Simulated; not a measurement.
# Formation energy and levels of the hydrogen interstitial H_i (antibonding, by P) in BP (F-43m)

Wanted: the transition levels of a hydrogen interstitial in BP (F-43m), from a cell of 54 host atoms with 1 H put in.

Main program and level: unnamed code; place-levels on r2SCAN runs: charge-transition levels and formation energies with image-charge correction and potential alignment at the atomic sites; PAW set soft_1.

## Step 1: Set-up

The cell holds 55 atoms: 27 B, 27 P and 1 H. Its edges and angles: a = 9.623 Å, b = 9.623 Å, c = 9.623 Å, α = 60.0°, β = 60.0°, γ = 60.0°. It derives from BP (space group F-43m). Nearest the centre at fractional (0.189, 0.523, 0.523): H55 at 0.00 Å, P10 at 1.43 Å, B17 at 2.01 Å, B29 at 2.01 Å, B33 at 2.01 Å, P46 at 2.20 Å, P8 at 2.20 Å, P4 at 2.20 Å.

Known beforehand: the electronic dielectric constant, 9.31, and the static one, 9.42, computed on the host (DFPT, PBEsol, on the r2SCAN cell), and a cell off the functional's own equilibrium shifts the ionic part.

The cell's shortest repeat is 9.6 Å.

## Step 2: The runs of each charge state

A transition level is the Fermi level at which two charge states cost the same, so each charge needs its own total energy, at its own relaxed structure.

Random displacements of about 0.05 Å break the site symmetry at the start, so that the relaxation can reach a distorted minimum if there is one. Forces are taken on a 2×2×2 shifted mesh. The cell holds 1 electron more than the neutral one, with a uniform background that keeps it neutral on the whole.

The sampling was tested on the host first: at the k-points planned (1x1x1 shifted 0.25 0.25 0.25) its energy lies 0.152 eV an atom from the dense-mesh value, so the final energies take a denser sampling.

One state's input; the others differ in charge, spin, start and seed, and in occupations where the table says so.

File qm1.relax/input.yaml:

```yaml
crystal:
  lattice:
    - [0.0, 6.80455623, 6.80455623]
    - [6.80455623, 0.0, 6.80455623]
    - [6.80455623, 6.80455623, 0.0]
  atoms:
    - { symbol: B, position: [0.0, 0.0, 0.0] }
    - { symbol: P, position: [0.25, 0.25, 0.25] }
    - { symbol: B, position: [0.0, 0.0, 0.33333333] }
    - { symbol: P, position: [0.25, 0.25, 0.58333333] }
[... 1 atom line left out ...]
    - { symbol: P, position: [0.25, 0.25, 0.91666667] }
    - { symbol: B, position: [0.0, 0.33333333, 0.0] }
    - { symbol: P, position: [0.25, 0.58333333, 0.25] }
[... 1 atom line left out ...]
    - { symbol: P, position: [0.25, 0.58333333, 0.58333333] }
    - { symbol: B, position: [0.0, 0.33333333, 0.66666667] }
[... 2 atom lines left out ...]
    - { symbol: P, position: [0.25, 0.91666667, 0.25] }
    - { symbol: B, position: [0.0, 0.66666667, 0.33333333] }
[... 1 atom line left out ...]
    - { symbol: B, position: [0.0, 0.66666667, 0.66666667] }
[... 4 atom lines left out ...]
    - { symbol: P, position: [0.58333333, 0.25, 0.58333333] }
[... 3 atom lines left out ...]
    - { symbol: P, position: [0.58333333, 0.58333333, 0.25] }
    - { symbol: B, position: [0.33333333, 0.33333333, 0.33333333] }
[... 1 atom line left out ...]
    - { symbol: B, position: [0.33333333, 0.33333333, 0.66666667] }
[... 3 atom lines left out ...]
    - { symbol: B, position: [0.33333333, 0.66666667, 0.33333333] }
[... 1 atom line left out ...]
    - { symbol: B, position: [0.33333333, 0.66666667, 0.66666667] }
[... 10 atom lines left out ...]
    - { symbol: P, position: [0.91666667, 0.58333333, 0.58333333] }
[... 1 atom line left out ...]
    - { symbol: P, position: [0.91666667, 0.58333333, 0.91666667] }
[... 3 atom lines left out ...]
    - { symbol: P, position: [0.91666667, 0.91666667, 0.58333333] }
[... 2 atom lines left out ...]
    - { symbol: H, position: [0.189277, 0.522611, 0.522611] }
  host:
    repeats: [3, 3, 3]
    atoms:
      - { symbol: B, position: [0.0, 0.0, 0.0] }
      - { symbol: P, position: [0.75, 0.75, 0.75] }
total_charge: -1
basis:
  ecutwfc: 500
  xc_grid: 2
hamiltonian:
  xc: r2scan
  pseudopotentials: { kind: paw, paw: { folder: soft_1 } }
kpoints:
  mp_grid: { grid: [2, 2, 2], shift: [0.5, 0.5, 0.5] }
scf:
  occupations: { method: fixed }
  max_iter: 60
output:
  forces: true
  charged_corrections:
    epsilon: 9.31
    static_epsilon: 9.42
    defect_position: [0.189277, 0.522611, 0.522611]
relax:
  f_tol: 0.02
  max_steps: 80
  random_displacement: { amplitude: 0.05, seed: 8336 }
checkpoint:
  write: "../qm1.relax.run"
  compress: false
  write_wavefunctions: true
  write_every: 100000
```

Command:

```bash
$ dft run input.yaml --threads 4 --pin off --max-ram 7536MiB --backend cpu --events-out ev --progress --plain --runs-dir out
```

The run of this state that the levels use, under r2SCAN:

File qm1.point/input.yaml:

```yaml
crystal:
  checkpoint: "../qm1.relax.run"
  host: checkpoint
total_charge: -1
basis:
  ecutwfc: 500
  xc_grid: 2
hamiltonian:
  xc: r2scan
  pseudopotentials: { kind: paw, paw: { folder: soft_1 } }
kpoints:
  mp_grid: { grid: [2, 2, 2], shift: [0.5, 0.5, 0.5] }
scf:
  occupations: { method: fixed }
  max_iter: 60
output:
  forces: true
  eigenvalues: true
  charged_corrections:
    epsilon: 9.31
    static_epsilon: 9.42
    defect_position: [0.189277, 0.522611, 0.522611]
  eigenstates: { localisation: true }
  populations: true
  band_densities: [{ bands: [v1, v1] }, { bands: [c1, c1] }]
  write_density: true
  write_potential: true
  volumetric_format: npy
checkpoint:
  read: "../qm1.relax.run"
  write: "../qm1.point.run"
  compress: false
  write_wavefunctions: false
  write_every: 100000
```

Relaxations under r2SCAN at a 2×2×2 shifted mesh; times on 4 threads of Arm Neoverse V2, shared host:

| charge | moment (μB) | occupations | outcome | steps | largest displacement against the far atoms (Å) | time |
| --- | --- | --- | --- | --- | --- | --- |
| −1 | 0 | fixed | converged | 6 | 0.54 | 2 min |
| 0 | 1 | fixed | converged | 7 | 0.51 | 5.7 min |
| +1 | 0 | fixed | converged | 13 | 1.01 | 3.6 min |

Single points under r2SCAN at a 2×2×2 shifted mesh; times on 4 threads of Arm Neoverse V2, shared host:

| charge | moment (μB) | occupations | outcome | time |
| --- | --- | --- | --- | --- |
| −1 | 0 | fixed | converged | 20 s |
| 0 | 1 | fixed | converged | 43 s |
| +1 | 0 | fixed | converged | 21 s |

Distances (Å) from H55 to the nearest atoms after relaxation with r2SCAN:

| charge | moment (μB) | 1. | 2. | 3. | 4. | 5. | 6. |
| --- | --- | --- | --- | --- | --- | --- | --- |
| −1 | 0 | P 1.92 | P 1.92 | P 1.92 | P 1.92 | B 2.29 | B 2.29 |
| 0 | 1 | P 1.94 | P 1.98 | P 1.98 | P 1.98 | B 2.27 | B 2.27 |
| +1 | 0 | B 1.28 | P 1.48 | P 2.12 | B 2.43 | B 2.49 | P 2.67 |

## Step 3: place-levels, r2SCAN

A charged cell interacts with its images and the background, and its potential has another zero than the host's. place-levels removes the first by a point-charge model, screened by the static dielectric constant since the ions have relaxed around the charge, and the second by comparing potentials at atoms far from the defect.

The host is a run of the defect-free crystal in the same cutoffs, grids and k-points, so that basis and sampling errors cancel in part in the differences. The host is run in a cell of 2 atoms on a matching mesh. Its band edges are searched through the zone by a band path, so the gap is smaller than, or equal to, that on the mesh. Chemical potentials are energies per atom of H (H2 molecule), run with the same functional and cutoff.

File levels.point.yaml:

```yaml
host:
  run: host.point.run
states: [qm1.point.run, q0_M1.point.run, qp1.point.run]
geometry_from:
  qm1.point.run: qm1.relax.run
  q0_M1.point.run: q0_M1.relax.run
  qp1.point.run: qp1.relax.run
  host.point.run: host.relax.run
chemical_potentials:
  H:
    energy: -15.945394
    dataset: "<sha256 of the dataset>"
epsilon: 9.31
static_epsilon: 9.42
vertical:
  - { from: qm1.point.run, to: qm1.point_neutral.run }
  - { from: qp1.point.run, to: qp1.point_neutral.run }
```

Command:

```bash
$ dft place-levels levels.point.yaml -- --threads 4 --pin off --max-ram 7536MiB
```

Numbers of over 12 decimals in the logs are rounded to 6 here.

The program printed:

```text
[... repeated set-up lines and file paths are left out, and long positions are rounded to six places ...]
(+1/0) 0.897 eV above the valence edge, 0.510 eV under the conduction edge; not on the lower envelope
(0/-1) 0.688 eV above the valence edge, 0.719 eV under the conduction edge; not on the lower envelope
(+1/-1) 0.792 eV above the valence edge, 0.615 eV under the conduction edge: charges between them are lowest nowhere
formation energy of charge +1: +2.076 eV with the Fermi level at the valence edge
formation energy of charge 0: +2.973 eV with the Fermi level at the valence edge
formation energy of charge -1: +3.661 eV with the Fermi level at the valence edge
vertical -1 to 0: no energy, since no alignment is typed
  the change from vertical[0].from (qm1.point.run) to vertical[0].to (qm1.point_neutral.run): by its potential at epsilon 9.31 it stands at 0.208 0.542 0.542, with an rms radius of about 2.2 Å (1.2 1.2 1.2 Å across the planes of the cell's vectors); [...]
vertical +1 to 0: no energy, since no alignment is typed
  the change from vertical[1].from (qp1.point.run) to vertical[1].to (qp1.point_neutral.run): by its potential at epsilon 9.31 it stands at 0.286 0.604 0.603, with an rms radius of about 2.9 Å (2.4 1.2 1.2 Å across the planes of the cell's vectors); [...]
  edges by r2scan, gap 1.407 eV; the host is sampled to repeats of 19.25 Å
  the defect's cells are sampled to repeats of 19.25 Å, like sampling
  charge +1: -24773.6895 eV with its correction of +0.282 eV, at epsilon 9.42, aligned at sites: +0.0249 eV, mean over 15 atomic sites at or beyond 4.81 Å from the defect at [0.1893, 0.5226, 0.5226], with -0.001598 for the charge's moments and without [...]
  charge 0: +0.000 eV for its dipole among its images, +0.000 omitted
  charge -1: -24753.6458 eV with its correction of +0.209 eV, at epsilon 9.42, aligned at sites: +0.0483 eV, mean over 15 atomic sites at or beyond 4.81 Å from the defect at [0.1893, 0.5226, 0.5226], with +0.000000 for the charge's moments and without [...]
  of states[2] (qp1.point.run): it parts from the run at its places by a charge that spreads by about 2.4 Å along one vector (1.4 Å or more is wide), by its potential at epsilon 9.31, taken for that of held ions (one typed too small widens it), where the cell [...]
  of states[1] (q0_M1.point.run): stability_check_not_made
  of states[0] (qm1.point.run): its alignment with the host at atomic sites is doubtful: the mean over the far sites moves by +0.0538 eV from their farther parts to their nearer, more than 0.05 eV. [...]
  of vertical[0].to (qm1.point_neutral.run): stability_check_not_made
  of vertical[1].from (qp1.point.run): it parts from the run at its places by a charge that spreads by about 2.4 Å along one vector (1.4 Å or more is wide), by its potential at epsilon 9.31, taken for that of held ions (one typed too small widens it), where [...]
  of vertical[1].to (qp1.point_neutral.run): stability_check_not_made
```

The job ended after 0.26 s (4 threads of Arm Neoverse V2, shared host).

Under r2SCAN the gap is 1.41 eV, (+1/0) 0.90, (0/−1) 0.69 eV; the steps are inverted, so the lowest state changes at (+1/−1) 0.79 eV.

Levels between the charges placed, in eV above the valence top:

|  | gap (eV) | (+1/0) | (0/−1) |
| --- | --- | --- | --- |
| r2SCAN | 1.41 | 0.90 | 0.69 |

Corrections by state:

| charge | moment (μB) | image terms and alignment (eV) | band filling (eV) | ε used | over the lowest of its charge, as the program ranks them, band filling apart (eV) |
| --- | --- | --- | --- | --- | --- |
| +1 | 0.0 | 0.282 | - | 9.42 | 0.000 |
| 0 | 1.0 | 0.000 | - | - | 0.000 |
| −1 | 0.0 | 0.209 | - | 9.42 | 0.000 |

The charged structures listed were also run neutral, and place-levels reads from each pair, by the potential or the spins, how wide the charge is by which they differ; that can be the carrier of either run.

| charge | rms radius (Å) | spread where it is widest against the cell (Å) | wide from (Å) | reading |
| --- | --- | --- | --- | --- |
| +1 | 2.9 | 2.39 | 1.36 | wide |
| −1 | 2.2 | 1.24 | 1.36 | narrow |

The neutral runs of these pairs need not share the spin of the lowest neutral state, and very wide values only mean spread over the cell.

From the program's caveats on the states, each cut to its opening words:

- charge +1: it parts from the run at its places by a charge that spreads by about 2.4 Å along one vector (1.4 Å or more is wide), by its potential at epsilon 9.31, taken [...]
- charge 0 (1 μB): flagged: stability check not made
- charge −1: its alignment with the host at atomic sites is doubtful: the mean over the far sites moves by +0.0538 eV from their farther parts to their nearer, more than [...]

The host's formation energy from the elements is -0.484 eV per atom; it sets how far the chemical potentials can move.

Limit set by the element alone; other compounds of these elements are not counted. Chemical potentials from the elements' reference states: B 0.00 eV, P -0.97 eV, H 0.00 eV. Formation energy by charge state (B-rich; gap 1.41 eV):

| charge | at valence top (eV) | at conduction bottom (eV) | correction included (eV) |
| --- | --- | --- | --- |
| +1 | 2.08 | 3.48 | 0.28 |
| 0 | 2.97 | 2.97 | 0.00 |
| −1 | 3.66 | 2.25 | 0.21 |

```csv
Fermi level (eV),lowest formation energy (eV)
0.00,2.08
0.13,2.20
0.26,2.33
0.38,2.46
0.51,2.59
0.64,2.71
0.77,2.84
0.90,2.76
1.02,2.64
1.15,2.51
1.28,2.38
1.41,2.25
```

Limit set by the element alone; other compounds of these elements are not counted. Chemical potentials from the elements' reference states: P 0.00 eV, B -0.97 eV, H 0.00 eV. Formation energies (P-rich), with the Fermi level at the valence top and at the conduction bottom (gap 1.41 eV):

| charge | at valence top (eV) | at conduction bottom (eV) | correction included (eV) |
| --- | --- | --- | --- |
| +1 | 2.08 | 3.48 | 0.28 |
| 0 | 2.97 | 2.97 | 0.00 |
| −1 | 3.66 | 2.25 | 0.21 |

```
Fermi level (eV)  lowest formation energy (eV)
            0.00                          2.08
            0.13                          2.20
            0.26                          2.33
            0.38                          2.46
            0.51                          2.59
            0.64                          2.71
            0.77                          2.84
            0.90                          2.76
            1.02                          2.64
            1.15                          2.51
            1.28                          2.38
            1.41                          2.25
```

## Step 4: Levels against the band edges, PBEsol

PBEsol on the same structure is run to see how far the result rests on the functional, though not on the errors that semilocal functionals share.

File qm1.pbesol/input.yaml:

```yaml
crystal:
  checkpoint: "../qm1.relax.run"
  host: checkpoint
total_charge: -1
basis:
  ecutwfc: 420
  xc_grid: 2
hamiltonian:
  xc: pbesol
  pseudopotentials: { kind: paw, paw: { folder: soft_1 }, xc_functional: pbe }
kpoints:
  mp_grid: { grid: [2, 2, 2], shift: [0.5, 0.5, 0.5] }
scf:
  occupations: { method: fermi_dirac, width: 0.01 }
  max_iter: 60
output:
  forces: true
  eigenvalues: true
  charged_corrections:
    epsilon: 9.31
    static_epsilon: 9.42
    defect_position: [0.189277, 0.522611, 0.522611]
checkpoint:
  write: "../qm1.pbesol.run"
  compress: false
  write_wavefunctions: false
  write_every: 100000
```

It took 18 s on 4 threads; peak memory 2.1 GiB; 70 s of CPU time.

File levels.pbesol.yaml:

```yaml
host:
  run: host.pbesol.run
states: [qm1.pbesol.run, q0_M1.pbesol.run, qp1.pbesol.run]
geometry_from:
  qm1.pbesol.run: qm1.relax.run
  q0_M1.pbesol.run: q0_M1.relax.run
  qp1.pbesol.run: qp1.relax.run
  host.pbesol.run: host.relax.run
chemical_potentials:
  H:
    energy: -15.609228
    dataset: "<sha256 of the dataset>"
```

Command:

```bash
$ dft place-levels levels.pbesol.yaml -- --threads 4 --pin off --max-ram 7536MiB
```

The program printed:

```text
[...]
formation energy of charge +1: +1.921 eV with the Fermi level at the valence edge
formation energy of charge 0: +2.547 eV with the Fermi level at the valence edge
formation energy of charge -1: +3.083 eV with the Fermi level at the valence edge
  edges by pbesol, gap 1.127 eV; the host is sampled to repeats of 19.25 Å
[... the lines on each state left out ...]
```

Run time: 0.15 s. Hardware: 4 threads.

Under PBEsol the gap is 1.13 eV, (+1/0) 0.63, (0/−1) 0.54 eV; the steps are inverted, so the lowest state changes at (+1/−1) 0.58 eV; the stage before (r2SCAN) gave a gap of 1.41 eV and levels within 0.27 eV of these.

## Step 5: The ladder

Levels between neighbouring charges, in eV above each run's own valence top:

|  | gap (eV) | (+1/0) | (0/−1) | CPU time a state at this stage (restarts are quicker than cold starts) |
| --- | --- | --- | --- | --- |
| r2SCAN, 2×2×2 shifted mesh | 1.41 | 0.90 | 0.69 | 1.8 min |
| PBEsol on r2SCAN structures, 2×2×2 shifted mesh | 1.13 | 0.63 | 0.54 | 1.7 min |

## Step 6: What came out

| Item | Value |
| --- | --- |
| gap of the host | 1.41 eV (r2SCAN) |
| level (plus 1/0) | 0.90 eV above the valence top, not a change between lowest states |
| level (0/minus 1) | 0.69 eV above the valence top, not a change between lowest states |
| level (plus 1/minus 1) | 0.79 eV above the valence top |
| lowest of the charges placed, just above the valence top (0.02 eV) | +1 |
| lowest of the charges placed, just below the conduction bottom (0.02 eV) | −1 |
| lowest formation energy at mid-gap of the charges run, B-rich | 2.78 eV |
| lowest formation energy at mid-gap of the charges run, P-rich | 2.78 eV |

Of the charges placed (−1, 0 and +1), the lowest changes at 0.79 eV (+1/−1) above the valence top, in a gap of 1.41 eV. (+1/−1) passes over charge 0, which lies 0.10 eV above the two there; a lower structure or spin state of it, if missed, would change that. Charges above +1 and below −1 were not placed, so these runs say nothing of levels that involve them. States placed: +1 at 0 μB; 0 at 1 μB; −1 at 0 μB. Other spin states or structures, where not listed, weren't placed. At charge +1 the atom put in ends up to 1.0 Å from its starting place, so the name tells the start alone and the levels can join different sites. H is taken at its element; compounds, which aren't counted here, bound the chemical potentials and would shift these formation energies. The program doubts the alignment of potentials for at least one state, a sign that the cell is small. Keep in mind: r2SCAN makes the gap too small and tends to spread out bound carriers.

[Logs are printed without paths, hosts, clocks, repeated set-up lines and the standing remarks that a program may print on its own settings, such as how far it seeks lower states.]

[Hosts, paths, dates, database ids (printed as entryN), source tags and the programs' standing remarks are cut or masked in the printed files.]

[Where a table of states has a column of steps, it counts the stored structures, which are thinned; the runs took as many ionic steps or more.]

[A defect's name tells the site on which it was built; relaxed atoms can leave that site.]

[For some hosts the program warned that the k-mesh of the response run may be too coarse for force constants and the static dielectric constant; such warnings are not shown here.]
